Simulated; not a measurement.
**HfO2: what the settings do to the optical spectrum**

Settings are changed, step by step, from a base run on HfO2.

Main program and level: unnamed code; DFT, PBE, plane-wave PAW, default files, scalar-relativistic, independent-particle optical response without local fields.

Most raw output is cut from this account.

## (1) The starting structure

Symmetry: Fm-3m, No. 225, cubic system. The conventional cell has a = 5.115 Å, b = 5.115 Å, c = 5.115 Å, α = 90.00°, β = 90.00°, γ = 90.00°. Nearest to Hf lie 8 O at 2.21 Å. O has 4 Hf at 2.21 Å nearest. Farther neighbours and most contacts between anions are not listed.

## (2) Spectrum

The spectrum is a sum over vertical transitions between filled and empty bands at the fixed density, so many empty bands are needed.

Input file input.yaml:

```yaml
crystal:
  lattice:
    - [0.0, 2.5575, 2.5575]
    - [2.5575, 0.0, 2.5575]
    - [2.5575, 2.5575, 0.0]
  atoms:
    - { symbol: Hf, position: [0.0, 0.0, 0.0] }
    - { symbol: O, position: [0.75, 0.75, 0.75] }
    - { symbol: O, position: [0.25, 0.25, 0.25] }
kpoints:
  mp_grid: { grid: [8, 8, 8] }
scf:
  occupations: { method: fixed }
hamiltonian:
  xc: pbe
  pseudopotentials: { kind: paw }
output:
  optics:
    e_range: [0, 22]
    de: 0.05
    sigma: 0.2
    nscf_kmesh: { grid: [12, 12, 12] }
    bands: { spectra_wanted_up_to: 22 }
```

On the command line:

```console
dft run input.yaml --threads 4 --pin off --max-ram 8192MiB --backend cpu --events-out ev --progress --plain --runs-dir out
```

The job ended after 5.7 s (4 threads of Intel Xeon Platinum 8488C (Sapphire Rapids), shared host; peak memory 0.9 GiB; 20 s of CPU time).

Read-outs, printed or worked out from the files:

- electronic dielectric constant ε∞, mean over x, y and z (by symmetry where fewer were run): 5.494
- absorption onset, first axis (α over 10⁴ cm⁻¹, or the direct gap if that lies higher): 4.254 eV
- main peak of Im epsilon, first axis: 9.068 eV
- centre of weight of the strongest loss peak in the window: 14.67 eV
- least direct gap on the mesh: 3.720 eV
- bands summed: 41
- spectra valid up to: 34.04 eV
- program's estimate of the k-sum error in Im epsilon: 0.17 %
- electrons in the f-sum: 19.29

Table of Im ε, any direction by photon energy; read off at these points:

| photon energy (eV) | Im ε, any direction |
| --- | --- |
| 3.50 | 1.1e-5 |
| 4.00 | 0.00578 |
| 4.50 | 1.16 |
| 5.00 | 3.96 |
| 5.15 | 4.36 |
| 5.50 | 3.49 |
| 6.00 | 3.64 |
| 6.50 | 5.49 |
| 7.00 | 6.04 |
| 7.50 | 8.44 |
| 8.00 | 9.43 |
| 8.50 | 9.97 |
| 9.00 | 10.2 |
| 9.50 | 6.77 |
| 10.00 | 4.49 |
| 10.50 | 3.82 |
| 11.00 | 3.53 |
| 11.50 | 4.17 |
| 12.00 | 2.50 |
| 12.50 | 1.55 |
| 13.00 | 1.10 |
| 13.50 | 1.28 |
| 14.00 | 1.42 |
| 14.50 | 1.44 |
| 15.00 | 0.895 |
| 15.50 | 1.29 |
| 16.00 | 0.962 |
| 16.50 | 0.840 |
| 17.00 | 0.926 |
| 17.50 | 1.55 |
| 17.75 | 2.00 |
| 18.00 | 1.31 |
| 18.50 | 0.703 |
| 19.00 | 0.867 |
| 19.50 | 1.53 |
| 20.00 | 1.75 |
| 20.50 | 1.92 |
| 21.00 | 2.51 |
| 21.50 | 2.11 |
| 22.00 | 1.88 |

## (3) Sum at the mesh points, 11×11×11

Without k·p interpolation the sum runs over the mesh points alone, as most programs do it; it is cheaper and noisier.

Edit input.yaml of step 2 so:

```diff
@@ -21,3 +21,4 @@
     sigma: 0.2
-    nscf_kmesh: { grid: [12, 12, 12] }
+    nscf_kmesh: { grid: [11, 11, 11] }
+    kdotp_interpolation: "off"
     bands: { spectra_wanted_up_to: 22 }
```

Run time: 3 s. Hardware: 4 threads; peak memory 0.47 GiB; 9.5 s of CPU time.

Read-outs, printed or worked out from the files:

* electronic dielectric constant ε∞, mean over x, y and z (by symmetry where fewer were run): 5.492
* least direct gap on the mesh: 3.871 eV
* spectra valid up to: 34.23 eV

The sum runs over mesh points 0.19 Å⁻¹ apart with no interpolation, so peaks are partly noise of the mesh and static values carry its error.

The Im ε has structure finer than the step of the table below, so its rows give means over 1 eV, whole bins alone (the curve runs from 0 to 22 eV). Peaks (eV: height): base run 9.1: 10.4, 21.1: 2.52; sum at the mesh points, 11×11×11 6.8: 6.74, 8.8: 10.5, 17.8: 2.14, 21.5: 3.09.

The runs together. Im ε against photon energy; means over each step:

| photon energy (eV) | base run | sum at the mesh points, 11×11×11 |
| --- | --- | --- |
| 3 | 0 | 0 |
| 4 | 0.145 | 0.146 |
| 5 | 3.36 | 3.34 |
| 6 | 3.98 | 3.98 |
| 7 | 6.47 | 6.39 |
| 8 | 9.34 | 9.38 |
| 9 | 9.49 | 9.52 |
| 10 | 4.74 | 4.76 |
| 11 | 3.78 | 3.78 |
| 12 | 2.63 | 2.61 |
| 13 | 1.22 | 1.23 |
| 14 | 1.45 | 1.45 |
| 15 | 1.10 | 1.09 |
| 16 | 0.992 | 0.998 |
| 17 | 1.00 | 0.990 |
| 18 | 1.34 | 1.34 |
| 19 | 0.990 | 1.02 |
| 20 | 1.73 | 1.77 |
| 21 | 2.26 | 2.20 |

ε∞ stays at 5.49 and the least direct gap goes from 3.72 to 3.87 eV, in 53 % of the base run's time.

## (4) Norm-conserving files

Norm-conserving potentials need a higher cutoff and treat the core region otherwise than PAW, so they check the potentials.

This step: DFT, PBE, plane waves, norm-conserving files, scalar-relativistic, independent-particle optical response without local fields.

input.yaml, the sections that differ from step 3:

```yaml
hamiltonian:
  xc: pbe
  pseudopotentials: { kind: nc }
output:
  optics:
    e_range: [0, 22]
    de: 0.05
    sigma: 0.2
    nscf_kmesh: { grid: [12, 12, 12] }
    bands: { spectra_wanted_up_to: 22 }
# crystal, kpoints, scf: as in step 3
```

The job ended after 10 s (4 threads; peak memory 1 GiB; 39 s of CPU time).

Numbers from this step:

* electronic dielectric constant ε∞, mean over x, y and z (by symmetry where fewer were run): 5.328
* absorption onset, first axis (α over 10⁴ cm⁻¹, or the direct gap if that lies higher): 4.272 eV
* centre of weight of the strongest loss peak in the window: 15.34 eV
* least direct gap on the mesh: 3.748 eV
* bands summed: 35
* spectra valid up to: 34.61 eV
* program's estimate of the k-sum error in Im epsilon: 0.19 %
* electrons in the f-sum: 18.75

The runs together. Table of Im ε by photon energy; read off at these points:

| photon energy (eV) | base run | norm-conserving files |
| --- | --- | --- |
| 3.0 | 0 | 0 |
| 4.0 | 0.00578 | 0.00452 |
| 5.0 | 3.96 | 3.87 |
| 5.2 | 4.35 | 4.28 |
| 6.0 | 3.64 | 3.49 |
| 7.0 | 6.04 | 5.91 |
| 8.0 | 9.43 | 9.37 |
| 9.0 | 10.2 | 10.2 |
| 10.0 | 4.49 | 4.44 |
| 11.0 | 3.53 | 3.47 |
| 12.0 | 2.50 | 2.42 |
| 13.0 | 1.10 | 1.06 |
| 14.0 | 1.42 | 1.42 |
| 15.0 | 0.895 | 0.789 |
| 16.0 | 0.962 | 0.459 |
| 17.0 | 0.926 | 0.942 |
| 17.8 | 1.95 | 1.47 |
| 18.0 | 1.31 | 0.884 |
| 19.0 | 0.867 | 0.584 |
| 20.0 | 1.75 | 1.52 |
| 21.0 | 2.51 | 2.49 |
| 22.0 | 1.88 | 1.88 |

ε∞ goes from 5.49 to 5.33, the least direct gap goes from 3.72 to 3.75 eV, the onset goes from 4.25 to 4.27 eV and the main peak stays at 9.07 eV, at 1.8 times the base run's time.

## (5) All-electron LAPW

The same functional with all electrons and no frozen core.

This step: DFT, PBE, all-electron LAPW, scalar-relativistic, independent-particle optical response without local fields.

Edit input.yaml of step 4 so:

```diff
@@ -15,3 +15,3 @@
   xc: pbe
-  pseudopotentials: { kind: nc }
+  pseudopotentials: { kind: all_electron, lapw: {} }
 output:
```

The job ended after 13 s (4 threads; peak memory 0.64 GiB; 48 s of CPU time).

Read-outs, printed or worked out from the files:

| Property | Result |
| --- | --- |
| electronic dielectric constant ε∞, mean over x, y and z (by symmetry where fewer were run) | 5.431 |
| centre of weight of the strongest loss peak in the window | 14.77 eV |
| least direct gap on the mesh | 3.713 eV |
| bands summed | 61 |
| spectra valid up to | 43.66 eV |
| electrons in the f-sum | 21.72 |

The sum runs over mesh points 0.18 Å⁻¹ apart with no interpolation, so peaks are partly noise of the mesh and static values carry its error.

The Im ε has structure finer than the step of the table below, so its rows give means over 0.5 eV, whole bins alone (the curve runs from 0 to 22 eV). Peaks (eV: height): base run 9.05: 10.4, 21.05: 2.52; all-electron LAPW 7.50: 9.86, 9.10: 10.7, 21.10: 2.68.

The runs together. The Im ε by photon energy; means over each step:

| photon energy (eV) | base run | all-electron LAPW |
| --- | --- | --- |
| 3.5 | 7.4e-5 | 5.0e-5 |
| 4.0 | 0.0208 | 0.0256 |
| 4.5 | 1.25 | 1.28 |
| 5.0 | 3.81 | 3.79 |
| 5.5 | 3.64 | 3.70 |
| 6.0 | 3.75 | 3.69 |
| 6.5 | 5.35 | 5.41 |
| 7.0 | 6.18 | 5.91 |
| 7.5 | 8.36 | 8.71 |
| 8.0 | 9.42 | 9.36 |
| 8.5 | 9.82 | 9.76 |
| 9.0 | 9.99 | 9.97 |
| 9.5 | 6.95 | 6.96 |
| 10.0 | 4.54 | 4.50 |
| 10.5 | 3.83 | 3.79 |
| 11.0 | 3.61 | 3.58 |
| 11.5 | 3.93 | 3.99 |
| 12.0 | 2.53 | 2.50 |
| 12.5 | 1.57 | 1.55 |
| 13.0 | 1.13 | 1.16 |
| 13.5 | 1.27 | 1.27 |
| 14.0 | 1.46 | 1.46 |
| 14.5 | 1.39 | 1.36 |
| 15.0 | 0.957 | 0.976 |
| 15.5 | 1.17 | 1.13 |
| 16.0 | 0.965 | 0.988 |
| 16.5 | 0.868 | 0.854 |
| 17.0 | 0.942 | 0.999 |
| 17.5 | 1.57 | 1.50 |
| 18.0 | 1.37 | 1.40 |
| 18.5 | 0.713 | 0.708 |
| 19.0 | 0.922 | 0.886 |
| 19.5 | 1.53 | 1.64 |
| 20.0 | 1.74 | 1.63 |
| 20.5 | 1.93 | 2.01 |
| 21.0 | 2.41 | 2.44 |
| 21.5 | 2.13 | 2.03 |

ε∞ goes from 5.49 to 5.43, the least direct gap hardly moves (3.720 to 3.713 eV) and the centre of weight of the strongest loss peak goes from 14.7 to 14.8 eV, at 2.3 times the base run's time. This run lacks the estimate for the higher bands; the summed bands alone gave 5.41 in the other. Part of this change is the error of a sum at mesh points without interpolation, not the method.

## (6) Runs side by side

Times are for 4 threads of Intel Xeon Platinum 8488C (Sapphire Rapids), shared host. Results by setting:

| no. | run | electronic dielectric constant ε∞, mean over x, y and z (by symmetry where fewer were run) | least direct gap on the mesh (eV) | time | memory (GiB) |
| --- | --- | --- | --- | --- | --- |
| 1 | spectrum | 5.494 | 3.720 | 5.7 s | 0.90 |
| 2 | sum at the mesh points, 11×11×11 (k not converged) | 5.492 | 3.871 | 3 s | 0.47 |
| 3 | norm-conserving files | 5.328 | 3.748 | 10 s | 1.0 |
| 4 | all-electron LAPW (k not converged) | 5.431 | 3.713 | 13 s | 0.64 |

## (7) What came out

```json
{"electronic dielectric constant ε∞, mean over x, y and z (by symmetry where fewer were run) (independent particles)": "5.49", "absorption onset, first axis (α over 10⁴ cm⁻¹, or the direct gap if that lies higher)": "4.25 eV", "main peak of Im epsilon, first axis": "9.07 eV", "centre of weight of the strongest loss peak in the window, first axis": "14.7 eV"}
```

In words: ε∞ moves most in “norm-conserving files” (-3 %). It changes by under 1 % in “all-electron LAPW, against the summed bands alone” and “sum at the mesh points, 11×11×11”. The absorption coefficient passes 10⁴ cm⁻¹ only at 4.25 eV, 0.53 eV above the least direct gap: the lowest transitions are weak or forbidden for this polarisation, or few states take part. Across the runs of step 6 the electronic dielectric constant ε∞, mean over x, y and z (by symmetry where fewer were run) runs from 5.33 (norm-conserving files) to 5.49 (spectrum), while the wall time spans a factor of 4.3. Excitons and phonon-assisted transitions are missing, and so are local fields; PBE gaps are as a rule too small, which pulls the onset down and ε∞ up. In the base run ε includes the program's bounded estimate of what the bands above those summed add. Spin-orbit coupling is left out although heavy atoms are present.

[Logs are printed without paths, hosts, clocks, repeated set-up lines and the standing remarks that a program may print on its own settings, such as how far it seeks lower states.]

[Hosts, paths, dates, database ids (printed as entryN), source tags and the programs' standing remarks are cut or masked in the printed files.]
